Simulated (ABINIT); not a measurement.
Planning a run of ABINIT 10.8.3 on RbCl (Fm-3m). The input:

```
acell 3*1.0 Angstrom
rprim 
  0.000000000000 3.289500000000 3.289500000000
  3.289500000000 0.000000000000 3.289500000000
  3.289500000000 3.289500000000 -0.000000000000
ntypat 2
znucl 37 17
natom 2
typat 1 2
xred 
  0.000000000000 0.000000000000 0.000000000000
  0.500000000000 0.500000000000 0.500000000000
pp_dirpath "pseudos"
pseudos "Rb.upf, Cl.upf"
ecut 25
nspinor 2
ngkpt 4 4 4
nshiftk 1
shiftk 0 0 0
kptopt 1
chksymbreak 0
iscf -2
irdden 1
istwfk *1
nband 440
nbdbuf 40
tolwfr 1e-09
nstep 60
prtvol 0
indata_prefix "in"
outdata_prefix "out"
tmpdata_prefix "tmp"
```

```sh
OMP_NUM_THREADS=1 mpirun -n 8 abinit run.abi > log
```

Question: Estimate wall time and host memory on 8 MPI ranks of Intel Xeon Platinum 8259CL at 2.50GHz (Skylake/Cascade Lake), shared host.

It took 7 min; on shared hardware allow 3.5 min to 14 min. Peak host memory was 0.95 GiB.

[Paths, hosts, dates, memory and timing lines, banners, echoed tables and standing remarks are left out of the program output.]

[Logs are printed without paths, hosts, clocks, repeated set-up lines and the standing remarks that a program may print on its own settings, such as how far it seeks lower states.]

[Runs of the session that timed out or met a known fault of the program may be left out.]

[Hosts, paths, dates, database ids (printed as entryN), source tags and the programs' standing remarks are cut or masked in the printed files.]

[G0W0 gaps are taken among the corrected bands and points alone; a level outside them can change the order at an edge.]

[Where the unnamed code stands beside ABINIT at settings called matched, ABINIT's density can come from a denser mesh and the files from another edition; pairs whose starting gaps differed by over 0.03 eV were left out, so agreement reads better than it is.]
